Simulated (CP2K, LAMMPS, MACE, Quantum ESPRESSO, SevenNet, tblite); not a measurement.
# Bulk modulus two ways: glassy 62GeO2-38BaO (mol %) (76 atoms), MACE MPA-0 medium

The cell holds 76 atoms (18 Ge, 11 Ba and 47 O). Recipe: 76 atoms (18 Ge, 11 Ba, 47 O) placed at random at 4.59 g/cm³, melted at 4000 K for 10 ps at fixed volume with the Morse and Coulomb pair potential with partial charges (Pedone, Malavasi, Menziani, Cormack and Segre, J. Phys. Chem. B 110, 11780 (2006)). Quenched from 4000 K to 300 K at 20 K/ps and fixed volume, held 10 ps at zero pressure, then minimised at fixed cell. Then the atoms were relaxed with MACE MPA-0 medium in the fixed cell.

Calculated with MACE MPA-0 medium: MACE MPA-0 medium, trained on PBE(+U) plane-wave data, no dispersion term. The cell is scaled evenly by ±3 % in volume, and MACE MPA-0 medium relaxes the atoms at each volume before the single point.

| volume (Å³/atom) | energy less the middle row's (meV/atom) | pressure (GPa) |
| --- | --- | --- |
| 15.988 | 1.323 | 1.186 |
| 16.483 | 0.000 | -0.168 |
| 16.977 | 2.440 | -1.426 |

Task: Find the bulk modulus at the middle volume from the pressures and from the energies, and check the printed pressure against the slope of the energy (1 meV/Å³ = 0.16022 GPa).

**Working.**

The step is h = 0.4945 Å³. From pressures: B = −V dP/dV = 16.483 × (1.186 − (-1.426)) / (2 × 0.4945) = 43.5 GPa.

From energies: B = V d²E/dV² = 16.483 × (1.323 + (2.440)) / 0.4945² = 253.7 meV/Å³ = 40.7 GPa.

Slope: P = −dE/dV = −(2.440 − (1.323)) / (2 × 0.4945) = -1.13 meV/Å³ = -0.18 GPa, against -0.17 GPa printed.

The two moduli agree within 7 %.

A central difference over ±3 % overstates P by about B(1 + B′)(0.03)²/6, some 0.03 GPa for B′ = 4.

Limits: three points, a static cell at zero temperature, the cell shape held.

Wall times in the study that this comes from, which may hold more runs than are used here (Ba11Ge18O47, 76 atoms), on shared hosts:

| program | run | hardware | runs | wall time |
| --- | --- | --- | --- | --- |
| LAMMPS | preparing the cell | 1 thread of Arm Neoverse V2 | 1 | 30 s |

[Hosts, paths, dates, database ids (printed as entryN), source tags and the programs' standing remarks are cut or masked in the printed files.]

[This study's Quantum ESPRESSO runs used version 7.5.]
